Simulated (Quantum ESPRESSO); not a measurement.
# LaN: band edges, effective masses and transport, part 6 of 7

How do electrons and holes move in LaN? Find the band edges, their curvature and the transport coefficients against doping.

Quantum ESPRESSO 7.5; DFT LDA, scalar-relativistic, plane waves, GBRV ultrasoft pseudopotentials.

So far. Step 4 (Ground state): At this level the gap is 1.18 eV on the k-mesh of the self-consistent run, which can miss the band edges. Step 6 (Bands along a path): The path shows an indirect gap of 1.17 eV (valence top between M and Γ, conduction bottom at Γ). The least direct gap is 1.43 eV. The relaxed cell has a = 4.359, c = 3.550 Å (conventional setting).

### Step 8. Search between mesh points

bands.in

```
&control
  verbosity = 'high'
   calculation = 'bands'
   prefix = 'x'
   outdir = './tmp'
   pseudo_dir = './pseudo'
/
&system
  nbnd = 26
   ibrav = 0
   nat = 4
   ntyp = 2
   ecutwfc = 45.0
   ecutrho = 270.0
   occupations = 'fixed'
/
&electrons
  diago_full_acc = .true.
  diago_thr_init = 1.0d-9
   conv_thr = 1.0d-12
   mixing_beta = 0.7
   electron_maxstep = 100
/
ATOMIC_SPECIES
 La    138.9055  La.upf
 N      14.0070  N.upf
CELL_PARAMETERS angstrom
     4.359285143    0.000000000    0.000000000
     0.000000000    4.359285143    0.000000000
     0.000000000    0.000000000    3.550002378
ATOMIC_POSITIONS crystal
 La     0.500000000   0.000000000   0.284665399
 La     0.000000000   0.500000000   0.715334601
 N      0.500000000   0.500000000   0.000000000
 N      0.000000000   0.000000000   0.000000000
K_POINTS crystal
 38
   0.344827523  0.344827523  0.000000000 1
   0.356732285  0.344827523  0.000000000 1
   0.344827523  0.356732285  0.000000000 1
   0.344827523  0.344827523  0.009694693 1
   0.353245461  0.353245461  0.000000000 1
   0.353245461  0.336409585  0.000000000 1
   0.353245461  0.344827523  0.006855183 1
   0.353245461  0.344827523 -0.006855183 1
      [... 30 more points cut here ...]
```

On the command line:

```
OMP_NUM_THREADS=1 mpirun -n 4 pw.x -nk 4 -in bands.in > bands.out
```

Log:

```text
[banner, memory and clock lines left out]
Program PWSCF v.7.5

     Atomic positions and unit cell read from directory:
     ./tmp/x.save/

     Message from routine setup:
     using ibrav=0 with symmetry is DISCOURAGED, use correct ibrav instead

     G-vector sticks info

     bravais-lattice index     =            0
     lattice parameter (alat)  =       8.2379  a.u.
     unit-cell volume          =     455.2561 (a.u.)^3
     number of atoms/cell      =            4
     number of atomic types    =            2
     number of electrons       =        32.00
[...]
k = 0.3567 0.3448 0.0000 (  2309 PWs)   bands (ev):

[...]
17.3274  17.3969

          k = 0.3448 0.3567 0.0000 (  2309 PWs)   bands (ev):

[...]
17.3274  17.3969

          k = 0.3448 0.3448 0.0119 (  2311 PWs)   bands (ev):

[...]
17.3226  17.4014

     [... levels at further points cut ...]
          k = 0.1941 0.1857 0.0084 (  2322 PWs)   bands (ev):

[...]
1.9864   2.8639  10.6435  11.6423  11.7099  11.8086  11.8513  13.3168
    15.2444  15.6283  15.9053  16.2606  16.4916  16.8596  17.1451  17.1837
    17.2573  17.5235

     XML data file, pseudopotentials, collected wavefunctions
```

Run time: 8.7 s. Hardware: 4 MPI ranks of Intel Xeon Platinum 8488C (Sapphire Rapids), shared host; peak memory 0.13 GiB.

### Step 9. Curvature at the band edges

Central differences along 13 directions give the curvature at each extremum. Two step lengths are used, which the caption names.

Changes to bands.in since step 8:

```diff
@@ -36,11 +36,11 @@
 K_POINTS crystal
- 38
-   0.344827523  0.344827523  0.000000000 1
-   0.356732285  0.344827523  0.000000000 1
-   0.344827523  0.356732285  0.000000000 1
-   0.344827523  0.344827523  0.009694693 1
-   0.353245461  0.353245461  0.000000000 1
-   0.353245461  0.336409585  0.000000000 1
-   0.353245461  0.344827523  0.006855183 1
-   0.353245461  0.344827523 -0.006855183 1
-      [... 30 more points cut here ...]
+ 159
+   0.000000000  0.000000000  0.000000000 1
+   0.005550414  0.000000000  0.000000000 1
+   0.000000000  0.005550414  0.000000000 1
+   0.000000000  0.000000000  0.004520003 1
+   0.003924736  0.003924736  0.000000000 1
+   0.003924736 -0.003924736  0.000000000 1
+   0.003924736  0.000000000  0.003196125 1
+   0.003924736  0.000000000 -0.003196125 1
+      [... 151 more points cut here ...]
```

Log:

```text
[banner, memory and clock lines left out]
Program PWSCF v.7.5

     Atomic positions and unit cell read from directory:
     ./tmp/x.save/

     Message from routine setup:
     using ibrav=0 with symmetry is DISCOURAGED, use correct ibrav instead

     G-vector sticks info

     bravais-lattice index     =            0
     lattice parameter (alat)  =       8.2379  a.u.
     unit-cell volume          =     455.2561 (a.u.)^3
     number of atoms/cell      =            4
     number of atomic types    =            2
     number of electrons       =        32.00
     number of Kohn-Sham states=           26
     kinetic-energy cutoff     =      45.0000  Ry
     charge density cutoff     =     270.0000  Ry
     Exchange-correlation= SLA  PZ   NOGX NOGC
                           (   1   1   0   0   0   0   0)

     celldm(1)=   8.237855  celldm(2)=   0.000000  celldm(3)=   0.000000
     celldm(4)=   0.000000  celldm(5)=   0.000000  celldm(6)=   0.000000

     crystal axes: (cart. coord. in units of alat)
               a(1) = (   1.000000   0.000000   0.000000 )
               a(2) = (   0.000000   1.000000   0.000000 )
               a(3) = (   0.000000   0.000000   0.814354 )

     reciprocal axes: (cart. coord. in units 2 pi/alat)
               b(1) = (  1.000000  0.000000  0.000000 )
               b(2) = (  0.000000  1.000000  0.000000 )
               b(3) = (  0.000000  0.000000  1.227967 )

     PseudoPot. # 1 for La read from file:
     ./pseudo/La.upf
     Pseudo is Ultrasoft + core correction, Zval = 11.0
     Using radial grid of  995 points,  8 beta functions with:
                l(1) =   0
                l(2) =   0
                l(3) =   1
                l(4) =   1
                l(5) =   2
                l(6) =   2
                l(7) =   3
                l(8) =   3
     Q(r) pseudized with  8 coefficients,  rinner =    1.700   1.700   1.700
                                                       1.700   1.700   1.700
                                                       1.700

     PseudoPot. # 2 for N  read from file:
     ./pseudo/N.upf
     Pseudo is Ultrasoft + core correction, Zval =  5.0
     Using radial grid of  729 points,  4 beta functions with:
                l(1) =   0
                l(2) =   0
                l(3) =   1
                l(4) =   1
     Q(r) pseudized with  8 coefficients,  rinner =    0.900   0.900   0.900

     atomic species   valence    mass     pseudopotential
     La               11.00   138.90550     La( 1.00)
     N                 5.00    14.00700     N ( 1.00)

     16 Sym. Ops., with inversion, found ( 8 have fractional translation)

   Cartesian axes

     site n.     atom                  positions (alat units)
         1        La     tau(   1) = (   0.5000000   0.0000000   0.2318185  )
         2        La     tau(   2) = (   0.0000000   0.5000000   0.5825358  )
         3        N      tau(   3) = (   0.5000000   0.5000000   0.0000000  )
         4        N      tau(   4) = (   0.0000000   0.0000000   0.0000000  )

   Crystallographic axes

     site n.     atom                  positions (cryst. coord.)
         1        La     tau(   1) = (  0.5000000  0.0000000  0.2846654  )
         2        La     tau(   2) = (  0.0000000  0.5000000  0.7153346  )
         3        N      tau(   3) = (  0.5000000  0.5000000  0.0000000  )
         4        N      tau(   4) = (  0.0000000  0.0000000  0.0000000  )

     number of k points=   159
                       cart. coord. in units 2pi/alat
        k(    1) = (   0.0000000   0.0000000   0.0000000), wk =   0.0125786
        k(    2) = (   0.0055504   0.0000000   0.0000000), wk =   0.0125786
        k(    3) = (   0.0000000   0.0055504   0.0000000), wk =   0.0125786
        k(    4) = (   0.0000000   0.0000000   0.0055504), wk =   0.0125786
        k(    5) = (   0.0039247   0.0039247   0.0000000), wk =   0.0125786
        k(    6) = (   0.0039247  -0.0039247   0.0000000), wk =   0.0125786
        [...]

                       cryst. coord.
        k(    1) = (   0.0000000   0.0000000   0.0000000), wk =   0.0125786
        k(    2) = (   0.0055504   0.0000000   0.0000000), wk =   0.0125786
        k(    3) = (   0.0000000   0.0055504   0.0000000), wk =   0.0125786
        k(    4) = (   0.0000000   0.0000000   0.0045200), wk =   0.0125786
        k(    5) = (   0.0039247   0.0039247   0.0000000), wk =   0.0125786
        k(    6) = (   0.0039247  -0.0039247   0.0000000), wk =   0.0125786
        [...]

     Dense  grid:    34155 G-vectors     FFT dimensions: (  48,  48,  36)

     Smooth grid:    18601 G-vectors     FFT dimensions: (  36,  36,  30)

     Dynamical RAM for                 wfc:       0.92 MB

     Dynamical RAM for     wfc (w. buffer):       0.92 MB

     Dynamical RAM for           str. fact:       1.04 MB

     Dynamical RAM for           local pot:       0.00 MB

     Dynamical RAM for          nlocal pot:       2.83 MB

     Dynamical RAM for                qrad:       6.33 MB

     Dynamical RAM for          rho,v,vnew:       3.46 MB

     Dynamical RAM for           G-vectors:       2.10 MB

     Dynamical RAM for          h,s,v(r/c):       0.12 MB

     Dynamical RAM for          <psi|beta>:       0.03 MB

     Dynamical RAM for                 psi:       1.84 MB

     Dynamical RAM for                hpsi:       1.84 MB

     Dynamical RAM for                spsi:       1.84 MB

     Dynamical RAM for      wfcinit/wfcrot:       1.86 MB

     Dynamical RAM for           addusdens:      72.96 MB

     Check: negative core charge=   -0.000002

     The potential is recalculated from file :
     ./tmp/x.save/charge-density

     negative rho (up, down):  1.027E-01 0.000E+00
     Starting wfcs are   48 randomized atomic wfcs

     Band Structure Calculation
     Davidson diagonalization with overlap

     Computing kpt #:     1  of    40 on this pool

     Computing kpt #:     2  of    40 on this pool

     Computing kpt #:     3  of    40 on this pool

     Computing kpt #:     4  of    40 on this pool

     Computing kpt #:     5  of    40 on this pool

     Computing kpt #:     6  of    40 on this pool

     Computing kpt #:     7  of    40 on this pool

     Computing kpt #:     8  of    40 on this pool

     Computing kpt #:     9  of    40 on this pool

     Computing kpt #:    10  of    40 on this pool

     Computing kpt #:    11  of    40 on this pool

     Computing kpt #:    12  of    40 on this pool

     Computing kpt #:    13  of    40 on this pool

     Computing kpt #:    14  of    40 on this pool

     Computing kpt #:    15  of    40 on this pool

     Computing kpt #:    16  of    40 on this pool

[...]
Computing kpt #:    33  of    40 on this pool

     Computing kpt #:    34  of    40 on this pool

     Computing kpt #:    35  of    40 on this pool

     Computing kpt #:    36  of    40 on this pool

     Computing kpt #:    37  of    40 on this pool

     Computing kpt #:    38  of    40 on this pool

     Computing kpt #:    39  of    40 on this pool

     Computing kpt #:    40  of    40 on this pool

     ethr =  1.00E-09,  avg # of iterations = 52.0

     End of band structure calculation

          k = 0.0000 0.0000 0.0000 (  2303 PWs)   bands (ev):

   -18.1688 -17.5877  -2.5529  -2.5529  -2.0334  -0.9432  -0.9432  -0.7334
     1.0012   1.9224  10.1705  12.0534  12.0534  12.1285  13.0498  13.0498
    14.4836  15.5998  15.8353  16.3885  16.8034  16.8034  16.9837  17.1036
    17.1077  17.1077

          k = 0.0056 0.0000 0.0000 (  2303 PWs)   bands (ev):

   -18.1688 -17.5878  -2.5531  -2.5528  -2.0334  -0.9438  -0.9434  -0.7334
     1.0018   1.9231  10.1707  12.0532  12.0534  12.1281  13.0494  13.0495
    14.4842  15.6002  15.8355  16.3879  16.8035  16.8039  16.9802  17.1037
    17.1076  17.1109

          k = 0.0000 0.0056 0.0000 (  2303 PWs)   bands (ev):

   -18.1688 -17.5878  -2.5531  -2.5528  -2.0334  -0.9438  -0.9434  -0.7334
     1.0018   1.9231  10.1707  12.0532  12.0534  12.1281  13.0494  13.0495
    14.4842  15.6002  15.8355  16.3879  16.8035  16.8039  16.9802  17.1037
    17.1076  17.1109

          k = 0.0000 0.0000 0.0056 (  2303 PWs)   bands (ev):

   -18.1687 -17.5877  -2.5528  -2.5528  -2.0337  -0.9433  -0.9433  -0.7338
     1.0013   1.9227  10.1708  12.0529  12.0529  12.1277  13.0497  13.0497
    14.4837  15.6003  15.8359  16.3871  16.8036  16.8036  16.9854  17.1035
    17.1078  17.1078

     [... levels at further points cut ...]
          k = 0.2253 0.1612-0.0320 (  2323 PWs)   bands (ev):

   -18.0615 -17.6748  -3.1515  -2.4769  -2.0448  -1.5362  -0.9252  -0.8849
     2.0365   2.9003  10.6701  11.5169  11.6906  11.8315  11.9160  13.2764
    15.2705  15.6356  15.8836  16.2949  16.4918  16.8889  17.1463  17.1551
    17.2714  17.5400

     XML data file, pseudopotentials, collected wavefunctions
```

Elapsed: 29 s, on 4 MPI ranks; peak memory 0.13 GiB; 1.9 min of CPU time.

Numbers from this step:

| Property | Result |
| --- | --- |
| gap | 1.165 eV |
| least direct gap at the extrema | 1.434 eV |

Principal masses from central differences at 0.008 and 0.03 1/Å; none where several bands meet, where no mass tensor could be fitted or where the gap at the point is too small for a parabola; 0.04 and 0.08 1/Å away from Γ, extrapolated to zero step, since the plane-wave count jumps with k. Band extrema:

| band | point | k1 | k2 | k3 | valleys in the zone | degeneracy | E - E_VBM (eV) | direct gap there (eV) | m1 (m_e) | m2 (m_e) | m3 (m_e) | DOS mass of one valley (m_e) | conductivity mass (m_e) | non-parabolicity (1/eV) |
| --- | --- | --- | --- | --- | --- | --- | --- | --- | --- | --- | --- | --- | --- | --- |
| conduction | Γ | 0 | 0 | 0 | 1 | 1 | 1.165 | 1.434 | 0.394 | 0.394 | 1.65 | 0.635 | 0.528 | - |
| conduction | Γ-M 0.69 | 0.3453 | 0.3453 | 0 | 4 | 1 | 1.716 | 2.053 | 0.484 | 0.526 | 1.22 | 0.677 | 0.626 | - |
| valence | Γ-M 0.39 | 0.1932 | 0.1932 | 0 | 4 | 1 | 0 | 1.927 | 0.465 | 0.984 | 1.09 | 0.793 | 0.734 | - |

Cartesian directions of the cell. Directional masses, by row:

| band | point | branch from the edge | offset from the edge (eV) | m along 100 (m_e) | m along 010 (m_e) | m along 001 (m_e) | m along 110 (m_e) | m along 101 (m_e) | m along 011 (m_e) | m along 111 (m_e) |
| --- | --- | --- | --- | --- | --- | --- | --- | --- | --- | --- |
| conduction | Γ | 1 | 0 | 0.394 | 0.394 | 1.64 | 0.394 | 0.637 | 0.637 | 0.527 |
| conduction | Γ-M 0.69 | 1 | 0 | 0.693 | 0.693 | 0.526 | 1.22 | 0.598 | 0.598 | 0.846 |
| valence | Γ-M 0.39 | 1 | 0 | 0.631 | 0.631 | 1.09 | 0.984 | 0.799 | 0.799 | 1.02 |

The band alignment (eV, zero at the valence-band maximum):

```
                     energy (eV)
       conduction Γ         1.17
conduction Γ-M 0.69         1.72
   valence Γ-M 0.39         0.00
```

The refined gap is 1.165 eV, 11 meV under the value on the ground-state mesh, which misses an extremum. Spin–orbit coupling is left out, and with these heavy atoms it can move the edges and change the masses.

(Continued in part 7 of 7.)

[Launcher and loader lines and one remark on files are left out of these logs.]

[Logs are printed without paths, hosts, clocks, repeated set-up lines and the standing remarks that a program may print on its own settings, such as how far it seeks lower states.]

[Hosts, paths, dates, database ids (printed as entryN), source tags and the programs' standing remarks are cut or masked in the printed files.]
